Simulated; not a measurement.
WSO (model structure): electronic bands.

Computed with an electronic-structure code: DFT, PBE, plane-wave PAW, default files, scalar-relativistic, ground state. Settings: cutoff 420 eV, 10×10×1 k-mesh, Fermi-Dirac occupations, smearing width 0.05 eV, k spacing 0.25 Å⁻¹, paw, geometry relaxed. The program's warnings: xc potential rough in thin density.

Electronic bands along the path, in eV, zero at the Fermi level; v1 is the highest filled band, c1 the lowest empty one:

| point | v4 | v3 | v2 | v1 | c1 | c2 | c3 | c4 |
| --- | --- | --- | --- | --- | --- | --- | --- | --- |
| Γ | -4.29 | -3.02 | -3.02 | -0.80 | 1.54 | 1.54 | 2.07 | 2.07 |
| halfway | -5.39 | -3.69 | -3.41 | -1.99 | 1.15 | 1.52 | 2.14 | 3.15 |
| M | -5.91 | -3.81 | -3.13 | -2.13 | 1.72 | 2.19 | 2.75 | 3.81 |
| halfway | -5.44 | -4.45 | -3.85 | -1.86 | 1.30 | 2.27 | 3.22 | 3.32 |
| K | -5.83 | -5.00 | -4.00 | -1.74 | 0.76 | 2.33 | 3.19 | 3.94 |
| halfway | -5.23 | -4.17 | -3.43 | -2.05 | 1.00 | 1.84 | 2.13 | 3.35 |
| Γ | -4.29 | -3.02 | -3.02 | -0.80 | 1.54 | 1.54 | 2.07 | 2.07 |

Q: Read off the main features.

On this path the gap is indirect, 1.55 eV, with the valence top at Γ and the conduction bottom at K. The least direct gap is 2.33 eV. The 26 valence electrons fill 13 bands exactly, which allows a gap.

The run (SCF and bands, PBE, WSO, 3 atoms, k-mesh 10×10×1, cutoff 420 eV) took 6.3 s on 4 threads of Arm Neoverse V2, shared host.

[Hosts, paths, dates, database ids (printed as entryN), source tags and the programs' standing remarks are cut or masked in the printed files.]
